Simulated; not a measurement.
# Magnetic state of EuFe2Si2 from several starts

Wanted: the moments of EuFe2Si2 and the energy of each order that was tried.

Main program and level: unnamed code; LDA with U = 6 eV on Eu f; plane-wave spin-polarised DFT, collinear, default PAW files, self-consistent single point.

Most raw output is cut from this account.

## Step 1: The structure

It takes space group I4/mmm (No. 139, tetragonal). Conventional cell: a = 3.926 Å, b = 3.926 Å, c = 10.263 Å, α = 90.00°, β = 90.00°, γ = 90.00°. Eu has 10 Si at 3.11 to 3.74 Å and 8 Fe at 3.23 Å nearest. Nearest to Fe lie 4 Si at 2.29 Å and 4 Fe at 2.78 Å and 4 Eu at 3.23 Å. Nearest to Si lie 4 Fe at 2.29 Å and 5 Si at 2.79 to 3.63 Å and 5 Eu at 3.11 to 3.74 Å. Farther neighbours are not listed.

## Step 2: Start 1: ferro +++

The density is converged from the given moments; the state reached depends on that start.

All moments start parallel, the simplest order.

input.yaml

```yaml
crystal:
  lattice:
    - [-1.96283885, 1.96283885, 5.13153504]
    - [1.96283885, -1.96283885, 5.13153504]
    - [1.96283885, 1.96283885, -5.13153504]
  atoms:
    - { symbol: Eu, position: [0.0, 0.0, 0.0], spin: 7.0 }
    - { symbol: Fe, position: [0.75, 0.25, 0.5], spin: 2.8 }
    - { symbol: Fe, position: [0.25, 0.75, 0.5], spin: 2.8 }
    - { symbol: Si, position: [0.36414815, 0.36414815, 0.0] }
    - { symbol: Si, position: [0.63585185, 0.63585185, 0.0] }
magnetization:
  spin_polarized: true
kpoints:
  mp_grid: { grid: [14, 14, 14] }
hamiltonian:
  xc: lda
  hubbard:
    sites: [{ species: Eu, l: f, u_eff: 6.0 }]
    projectors: ortho-atomic
scf:
  occupations: { method: fermi_dirac, width: 0.1 }
  lower_state_search: "off"
checkpoint:
  write: ground.run
  compress: false
  write_wavefunctions: false
  write_every: 100000
```

Started as:

```console
> dft run input.yaml --threads 4 --pin off --max-ram 8192MiB --backend cpu --events-out ev --progress --plain --runs-dir out
```

Elapsed: 49 s, on 4 threads of Arm Neoverse V2, shared host; peak memory 1.5 GiB; 3.1 min of CPU time.

Site moment by atom:

| atom | site moment (μB) |
| --- | --- |
| Eu1 | 6.83 |
| Fe2 | 0.42 |
| Fe3 | 0.42 |
| Si4 | -0.02 |
| Si5 | -0.02 |

The run ends ferromagnetic, with moments up to 6.83 μB.

## Step 3: Order 2, typed as ferri ++−

Opposed moments come next; the k mesh has the same density, so that energies compare.

Changes to input.yaml since step 2:

```diff
@@ -8,3 +8,3 @@
     - { symbol: Fe, position: [0.75, 0.25, 0.5], spin: 2.8 }
-    - { symbol: Fe, position: [0.25, 0.75, 0.5], spin: 2.8 }
+    - { symbol: Fe, position: [0.25, 0.75, 0.5], spin: -2.8 }
     - { symbol: Si, position: [0.36414815, 0.36414815, 0.0] }
```

Run time: 2.2 min. Hardware: 4 threads; peak memory 1.5 GiB.

Site moment by atom:

| atom | site moment (μB) |
| --- | --- |
| Eu1 | 6.84 |
| Fe2 | -0.62 |
| Fe3 | -0.62 |
| Si4 | 0.02 |
| Si5 | 0.02 |

The run ends ferrimagnetic, with moments up to 6.84 μB; some typed moments turned over, 3.45 meV an atom below the first run in free energy.

## Step 4: Order 3, typed as antiferro q=(0,1/2,0) +−−++−

Wavevectors q are in fractions of the reciprocal vectors of the first cell as typed.

The cell is doubled to 10 atoms to hold this order.

input.yaml, the sections that differ from step 3:

```yaml
crystal:
  lattice:
    - [-1.96283885, 1.96283885, 5.13153504]
    - [3.9256777, -3.9256777, 10.26307008]
    - [1.96283885, 1.96283885, -5.13153504]
  atoms:
    - { symbol: Eu, position: [0.0, 0.0, 0.0], spin: 7.0 }
    - { symbol: Eu, position: [0.0, 0.5, 0.0], spin: -7.0 }
    - { symbol: Fe, position: [0.75, 0.125, 0.5], spin: -2.8 }
    - { symbol: Fe, position: [0.75, 0.625, 0.5], spin: 2.8 }
    - { symbol: Fe, position: [0.25, 0.375, 0.5], spin: 2.8 }
    - { symbol: Fe, position: [0.25, 0.875, 0.5], spin: -2.8 }
    - { symbol: Si, position: [0.36414815, 0.182074075, 0.0] }
    - { symbol: Si, position: [0.36414815, 0.682074075, 0.0] }
    - { symbol: Si, position: [0.63585185, 0.317925925, 0.0] }
    - { symbol: Si, position: [0.63585185, 0.817925925, 0.0] }
kpoints:
  mp_grid: { grid: [14, 7, 14] }
# magnetization, hamiltonian, scf, checkpoint: as in step 3
```

Run time: 4.1 min. Hardware: 4 threads; peak memory 6.4 GiB.

Site moment by atom:

| atom | site moment (μB) |
| --- | --- |
| Eu1 | 6.82 |
| Eu2 | -6.82 |
| Fe3 | -0.11 |
| Fe4 | 0.11 |
| Fe5 | 0.11 |
| Fe6 | -0.11 |
| Si7 | 0.00 |
| Si8 | 0.00 |
| Si9 | 0.00 |
| Si10 | 0.00 |

The run ends antiferromagnetic, with moments up to 6.82 μB; some typed moments fell under 0.15 μB, 1.58 meV an atom above the first run in free energy.

## Step 5: Start 4: antiferro q=(0,0,1/2) +−+−+−

The cell is doubled to 10 atoms to hold this order.

This run holds the same structure in another cell (b 11.668 → 5.834 Å, c 5.834 → 11.668 Å).

input.yaml, the sections that differ from step 4:

```yaml
crystal:
  lattice:
    - [-1.96283885, 1.96283885, 5.13153504]
    - [1.96283885, -1.96283885, 5.13153504]
    - [3.9256777, 3.9256777, -10.26307008]
  atoms:
    - { symbol: Eu, position: [0.0, 0.0, 0.0], spin: 7.0 }
    - { symbol: Eu, position: [0.0, 0.0, 0.5], spin: -7.0 }
    - { symbol: Fe, position: [0.75, 0.25, 0.25], spin: 2.8 }
    - { symbol: Fe, position: [0.75, 0.25, 0.75], spin: -2.8 }
    - { symbol: Fe, position: [0.25, 0.75, 0.25], spin: 2.8 }
    - { symbol: Fe, position: [0.25, 0.75, 0.75], spin: -2.8 }
    - { symbol: Si, position: [0.36414815, 0.36414815, 0.0] }
    - { symbol: Si, position: [0.36414815, 0.36414815, 0.5] }
    - { symbol: Si, position: [0.63585185, 0.63585185, 0.0] }
    - { symbol: Si, position: [0.63585185, 0.63585185, 0.5] }
kpoints:
  mp_grid: { grid: [14, 14, 7] }
# magnetization, hamiltonian, scf, checkpoint: as in step 4
```

It took 4.3 min on 4 threads; peak memory 4.1 GiB.

The run ends antiferromagnetic, with moments up to 6.82 μB; some typed moments fell under 0.15 μB, 1.50 meV an atom above the first run in free energy.

## Step 6: Start 5: antiferro q=(1/2,1/2,1/2) +−+−+−

The cell is doubled to 10 atoms to hold this order.

This run holds the same structure in another cell (a 5.834 → 11.668 Å, b 5.834 → 10.263 Å, c 11.668 → 3.926 Å, α 140.7 → 90.0°, β 140.7 → 70.3°, γ 56.8 → 28.4°).

input.yaml, the sections that differ from step 5:

```yaml
crystal:
  lattice:
    - [-3.9256777, 3.9256777, 10.26307008]
    - [0.0, 0.0, 10.26307008]
    - [0.0, 3.9256777, 0.0]
  atoms:
    - { symbol: Eu, position: [0.0, 0.0, 0.0], spin: 7.0 }
    - { symbol: Eu, position: [0.5, 0.0, 0.0], spin: -7.0 }
    - { symbol: Fe, position: [0.0, 0.25, 0.5], spin: 2.8 }
    - { symbol: Fe, position: [0.5, 0.25, 0.5], spin: -2.8 }
    - { symbol: Fe, position: [0.5, 0.75, 0.5], spin: 2.8 }
    - { symbol: Fe, position: [0.0, 0.75, 0.5], spin: -2.8 }
    - { symbol: Si, position: [0.0, 0.36414815, 0.0] }
    - { symbol: Si, position: [0.5, 0.36414815, 0.0] }
    - { symbol: Si, position: [0.0, 0.63585185, 0.0] }
    - { symbol: Si, position: [0.5, 0.63585185, 0.0] }
kpoints:
  mp_grid: { grid: [7, 14, 14] }
# magnetization, hamiltonian, scf, checkpoint: as in step 5
```

The job ended after 1.9 min (4 threads; peak memory 2.8 GiB).

The run ends antiferromagnetic, with moments up to 6.82 μB, 0.0978 meV an atom above the first run in free energy.

## Step 7: Energies of the orders

Lowest of the starts tried; no proof of the ground state; «order kept» is no where a typed moment turned over or fell under 0.15 μB. Ranking, by row:

| typed order | final state | order kept | energy over the lowest (meV an atom) | energy (meV a magnetic atom) | largest moment (μB) | net moment (μB a cell) | atoms |
| --- | --- | --- | --- | --- | --- | --- | --- |
| ferri ++- | ferrimagnetic | no | 0 | 0 | 6.838 | 5.896 | 5 |
| ferro +++ | ferromagnetic | yes | 3.446 | 5.744 | 6.826 | 7.877 | 5 |
| antiferro q=(1/2,1/2,1/2) +-+-+- | antiferromagnetic | yes | 3.544 | 5.907 | 6.821 | 0 | 10 |
| antiferro q=(0,0,1/2) +-+-+- | antiferromagnetic | no | 4.946 | 8.244 | 6.82 | 0 | 10 |
| antiferro q=(0,1/2,0) +--++- | antiferromagnetic | no | 5.03 | 8.383 | 6.821 | 0 | 10 |

## Step 8: What came out

| Property | Result |
| --- | --- |
| lowest state found | ferrimagnetic (typed ferri ++−) |
| largest site moment in that state | 6.84 μB |
| net moment a cell in that state | 5.9 μB |
| next state | ferromagnetic, 5.74 meV a magnetic atom higher |

**Reading.** Of the runs that finished, the ferrimagnetic state from the start «ferri ++−» lies lowest, with moments up to 6.84 μB, 5.7 meV a magnetic atom below the next, a ferromagnetic state. 3 of 5 starts lost or turned typed moments, so their energies belong to the state reached, not the one typed.

What this leaves open: Only free energies at a smearing of 0.1 eV are compared; with states at the Fermi level the differences shift at zero width. Only 5 distinct end states were reached, which is no proof of the ground state: further patterns and wavevectors are not in the ranking. The cell is a computed entry of a database, at its computed volume; whether it is the phase that this substance takes at low temperature was not checked, so the results belong to this structure alone. The program's own search for lower states was off in the run that this rests on. The 4f shell is half filled, so it carries no orbital moment to first order.

[Logs and program files are shortened in this print: banners, set-up blocks, solver, clock and traceback lines can be left out without a mark of their own.]

[Logs are printed without paths, hosts, clocks, repeated set-up lines and the standing remarks that a program may print on its own settings, such as how far it seeks lower states.]

[Hosts, paths, dates, database ids (printed as entryN), source tags and the programs' standing remarks are cut or masked in the printed files.]

[Where a cell is said to come from a database of computed structures, the database is the Materials Project.]
